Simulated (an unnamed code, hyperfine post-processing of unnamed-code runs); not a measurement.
# Hyperfine shifts in LiMnP2O7 from spin-polarised DFT, part 2 of 2

How far does Mn shift the 7Li, 31P and 17O resonances of LiMnP2O7 at 298 K?

DFT, PBEsol+U, plane-wave PAW, default files, collinear spin, scalar-relativistic.

So far. Step 2 (All moments parallel): Spin density in the ab plane at fractional z = 0.224, with atoms of Mn and P and O within 0.2 Å of it.

## (3) Spin flips

Above the ordering point the moments are not free: their couplings set the Weiss constant, which scales every shift. Reversing one ion measures these couplings, and shows at once how much of each shift that ion sends.

The input, input.yaml:

```yaml
crystal:
  lattice:
    - [6.209619, 0.0, 0.0]
    - [0.878277, 6.185881, 0.0]
    - [2.57643, 0.635476, 6.770837]
  atoms:
    - { symbol: Mn, position: [0.1020872683, 0.6478608567, 0.7515595022], spin: -3.4 }
    - { symbol: Mn, position: [0.8979127317, 0.3521391433, 0.2484404978], spin: 3.4 }
    - { symbol: P, position: [0.3466377894, 0.3874972579, 0.360596199] }
    - { symbol: P, position: [0.2160486686, 0.1391479142, 0.7618887063] }
    - { symbol: P, position: [0.6533622106, 0.6125027421, 0.639403801] }
    - { symbol: P, position: [0.7839513314, 0.8608520858, 0.2381112937] }
    - { symbol: O, position: [0.6410827027, 0.7996642557, 0.4668240904] }
    - { symbol: O, position: [0.7859289049, 0.6992067242, 0.7536717364] }
    - { symbol: O, position: [0.9443116436, 0.6571385518, 0.1564187509] }
    - { symbol: O, position: [0.4005236748, 0.6067980471, 0.7763830061] }
    - { symbol: O, position: [0.233707392, 0.5969232898, 0.4506179559] }
    - { symbol: O, position: [0.766292608, 0.4030767102, 0.5493820441] }
    - { symbol: O, position: [0.5994763252, 0.3932019529, 0.2236169939] }
    - { symbol: O, position: [0.0556883564, 0.3428614482, 0.8435812491] }
    - { symbol: O, position: [0.2140710951, 0.3007932758, 0.2463282636] }
    - { symbol: O, position: [0.3589172973, 0.2003357443, 0.5331759096] }
    - { symbol: O, position: [0.3870936468, 0.0589256816, 0.8641520816] }
    - { symbol: O, position: [0.9408781713, 0.0345963939, 0.2363938334] }
    - { symbol: O, position: [0.6129063532, 0.9410743184, 0.1358479184] }
    - { symbol: O, position: [0.0591218287, 0.9654036061, 0.7636061666] }
    - { symbol: Li, position: [0.2973839558, 0.9981744923, 0.1516250293] }
    - { symbol: Li, position: [0.7026160442, 0.0018255077, 0.8483749707] }
magnetization:
  spin_polarized: true
kpoints:
  mp_grid: { grid: [4, 4, 4] }
scf:
  lower_state_search: "off"
  occupations: { method: fermi_dirac, width: 0.02 }
hamiltonian:
  xc: pbesol
  hubbard: [{ species: Mn, l: d, u_eff: 3.9 }]
output:
  efg:
    contact_densities: true
    quadrupole_moments_barn: { Mn: 0.33, O: -0.02558, Li: -0.0401 }
  forces: false
```

Run with:

```console
$ dft run input.yaml --threads 4 --pin off --max-ram 16384MiB --backend cpu --events-out ev --progress --plain --runs-dir out
```

What it wrote:

```text
[a pick of lines, long numbers rounded; other set-up, energy and force rows are left out]
[...]
atom   1  Mn V_zz =    -2.490314   η = 0.7319   by run symmetry: allowed   C_q = -19.8711 MHz
[...]
atom   2  Mn V_zz =    -2.490126   η = 0.7319   by run symmetry: allowed   C_q = -19.8696 MHz
[...]
atom   3  P  V_zz =    +5.157622   η = 0.4265   by run symmetry: allowed
[...]
atom   4  P  V_zz =    +5.272862   η = 0.5996   by run symmetry: allowed
[...]
atom   5  P  V_zz =    +5.157612   η = 0.4265   by run symmetry: allowed
[...]
atom   6  P  V_zz =    +5.272878   η = 0.5996   by run symmetry: allowed
[...]
atom   7  O  V_zz =   +13.688217   η = 0.3065   by run symmetry: allowed   C_q = -8.4665 MHz
[...]
atom   8  O  V_zz =   +10.387091   η = 0.4284   by run symmetry: allowed   C_q = -6.4246 MHz
[...]
atom   9  O  V_zz =    +9.402532   η = 0.7072   by run symmetry: allowed   C_q = -5.8157 MHz
[...]
atom  12  O  V_zz =    +8.771891   η = 0.3906   by run symmetry: allowed   C_q = -5.4256 MHz
[...]
atom  13  O  V_zz =   +10.992301   η = 0.3570   by run symmetry: allowed   C_q = -6.7990 MHz
[...]
atom  14  O  V_zz =    +9.402553   η = 0.7072   by run symmetry: allowed   C_q = -5.8157 MHz
[...]
atom  15  O  V_zz =   +10.387065   η = 0.4284   by run symmetry: allowed   C_q = -6.4246 MHz
[...]
atom  16  O  V_zz =   +13.688211   η = 0.3065   by run symmetry: allowed   C_q = -8.4665 MHz
[...]
atom  17  O  V_zz =    +8.355414   η = 0.2752   by run symmetry: allowed   C_q = -5.1680 MHz
[...]
atom  18  O  V_zz =    +9.918586   η = 0.4655   by run symmetry: allowed   C_q = -6.1349 MHz
[...]
atom  19  O  V_zz =    +8.355417   η = 0.2752   by run symmetry: allowed   C_q = -5.1680 MHz
[...]
atom  20  O  V_zz =    +9.918603   η = 0.4655   by run symmetry: allowed   C_q = -6.1349 MHz
[...]
atom  21  Li V_zz =    -0.127795   η = 0.9945   by run symmetry: allowed   C_q = +0.1239 MHz
[...]
atom  22  Li V_zz =    -0.127794   η = 0.9945   by run symmetry: allowed   C_q = +0.1239 MHz
[...]
Occupation matrices written to <dir>
```

Run time: 45 s. Hardware: 4 threads of Intel Xeon Platinum 8488C (Sapphire Rapids), shared host; peak memory 1.9 GiB.

The parallel state has -18964.3029 eV at zero smearing. Each flip reverses one ion with all its periodic images. It gives an energy and, by half the change of the contact field, the share of that set of ions in each shift at 298 K (ppm; atoms of one site can get unlike shares):

```tsv
atom reversed	energy (eV)	change (meV)	Li	P(1)	P(2)	O(1)	O(2)	O(3)	O(4)
Mn1	-18964.3042	-1.3	9.9 / 238	4910 / 6150	503 / 7270	656 / 1240	-2090 / 594	4330 / 5290	-2650 / 821
```

In mean-field theory Θ = ΔE (S + 1) / (6 S k_B): Θ = -4 K. Couplings between an ion and its own images are missing, but in this cell they lie beyond the nearest magnetic neighbours. Θ = 0 is used for the shifts.

## (4) Other levels of theory

Spin transfer to the ligands hangs on how far the functional delocalises the open shell, so other levels show how much the fields depend on it.

Contact fields (T) with all moments parallel; times on 4 threads of Intel Xeon Platinum 8488C (Sapphire Rapids), shared host. Each level takes the cutoff that its files ask for.

```tsv
level	moment (μB)	time	Li	P(1)	P(2)	O(1)	O(2)	O(3)
PBEsol +U Mn 3.9 eV	8.00	51 s	0.0551	2.45	1.72	0.420	-0.332	2.14
PBEsol +U Mn 5 eV	8.00	30 s	0.0530	2.38	1.69	0.416	-0.529	1.82
r2SCAN	8.00	65 s	0.0561	2.73	1.85	0.410	0.527	3.57
```

## (5) From fields to shifts

The shift is δ = B · g μB (S + 1) / (3 k_B (T − Θ)) with g = 2; at 298 K and Θ = 0 K one tesla gives 4508 ppm. The anisotropy is a sum over point dipoles on the Mn ions, scaled alike; on atoms bound to Mn, spin in their own p shell adds an anisotropy that this leaves out.

```tsv
site	nucleus	δ_iso (ppm)	reduced anisotropy (ppm)	asymmetry
Li	7Li	248	936	0.13
P(1)	31P	11100	-1250	0.90
P(2)	31P	7770	1460	0.35
O(1)	17O	1890	-652	0.14
O(2)	17O	-1490	4540	0.07
O(3)	17O	9630	3830	0.60
O(4)	17O	-1830	4930	0.12
O(5)	17O	22300	3430	0.23
O(6)	17O	696	-472	0.95
O(7)	17O	978	4640	0.12
```

The reduced anisotropy is δ_zz − δ_iso, with zz the principal value farthest from δ_iso. The Weiss constant adds its own doubt: exchange couplings from semilocal functionals with a U can miss even their sign, and a Θ lower by 100 K would lower every shift by 25 %.

7Li MAS at 9.4 T (155.6 MHz), 30 kHz, 298 K; contact and dipolar shift alone, no orbital or quadrupolar part; lines under 1.5 % of the strongest are left out. NMR lines, with heights relative to the strongest:

```tsv
position (ppm)	label	intensity
-523.1	Li -4	3.8
-330.3	Li -3	21
-137.4	Li -2	88
55.5	Li -1	100
248.3	Li centre	51
441.2	Li +1	13
634.0	Li +2	54
826.9	Li +3	33
1019.8	Li +4	21
1212.6	Li +5	7.2
1405.5	Li +6	2.2
```

31P MAS at 9.4 T (162.2 MHz), 30 kHz, 298 K; contact and dipolar shift alone, no orbital or quadrupolar part; the isotropic lines and the strongest sidebands, 30 of 34 lines. NMR lines, with heights relative to the strongest:

```tsv
position (ppm)	label	intensity
6664.8	P(2) -6	8.4
6849.8	P(2) -5	26
7034.8	P(2) -4	60
7219.8	P(2) -3	100
7404.8	P(2) -2	84
7589.8	P(2) -1	68
7774.8	P(2) centre	37
7959.8	P(2) +1	45
8144.8	P(2) +2	41
8329.8	P(2) +3	29
8514.8	P(2) +4	33
8699.8	P(2) +5	41
8884.8	P(2) +6	32
9069.8	P(2) +7	19
9254.8	P(2) +8	8.2
9766.5	P(1) -7	8.6
9951.5	P(1) -6	21
10136.5	P(1) -5	39
10321.5	P(1) -4	52
10506.5	P(1) -3	42
10691.5	P(1) -2	38
10876.5	P(1) -1	66
11061.5	P(1) centre	80
11246.5	P(1) +1	73
11431.5	P(1) +2	52
11616.5	P(1) +3	45
11801.5	P(1) +4	56
11986.5	P(1) +5	36
12171.5	P(1) +6	18
12356.5	P(1) +7	6.4
```

## (6) Results

```
spin of Mn                                   : 2.00
Weiss constant, mean field (rough, not used) : -4 K
7Li contact shift at 298 K, Θ = 0 K          : 248 ppm
31P contact shift at 298 K, Θ = 0 K          : 11100, 7770 ppm
17O contact shift at 298 K, Θ = 0 K          : 1890, -1490, 9630, -1830, 22300, 696, 978 ppm
```

**Reading.** At 298 K the Mn moments shift 7Li on Li by 248 ppm, 31P on P(1) by 11100 ppm, 31P on P(2) by 7770 ppm, 17O on O(1) by 1890 ppm, 17O on O(2) by -1490 ppm and 17O on O(3) by 9630 ppm, scaled with a pure Curie law. No measured Weiss constant is at hand, and the one from single flips is too rough to scale with, so the shifts are given for a pure Curie law; each 30 K of Θ would move them by about 10 %. Over the levels shown that keep the moment, the field at Li runs from 0.0530 T (PBEsol +U Mn 5 eV) to 0.0561 T (r2SCAN); among the sites in the table it changes sign at O(2). On O(2) the levels differ even in sign, so neither size nor sign of that shift is settled. 1 further run of this session (trial settings, or flips that did not finish) is not shown. All this holds only well above the ordering temperature and the strongest exchange, neither of which is computed. The orbital (chemical) shift and the pseudocontact shift from g anisotropy are not included. For anions bound to the magnetic ion the point-dipole anisotropy lacks the spin in their own p orbitals, and their lines are broad and relax fast. On O(2), O(4) and O(7) total and valence fields differ by over a quarter of the total (by up to 1.4 times the total); that core part hangs on the functional and on the program's treatment of the cores, and where it exceeds the total neither size nor sign of the shift is settled. The dipole sum is for a spherical crystallite; bulk susceptibility, which broadens real lines, and quadrupolar couplings are left out.

[Logs are printed without paths, hosts, clocks, repeated set-up lines and the standing remarks that a program may print on its own settings, such as how far it seeks lower states.]

[Hosts, paths, dates, database ids (printed as entryN), source tags and the programs' standing remarks are cut or masked in the printed files.]
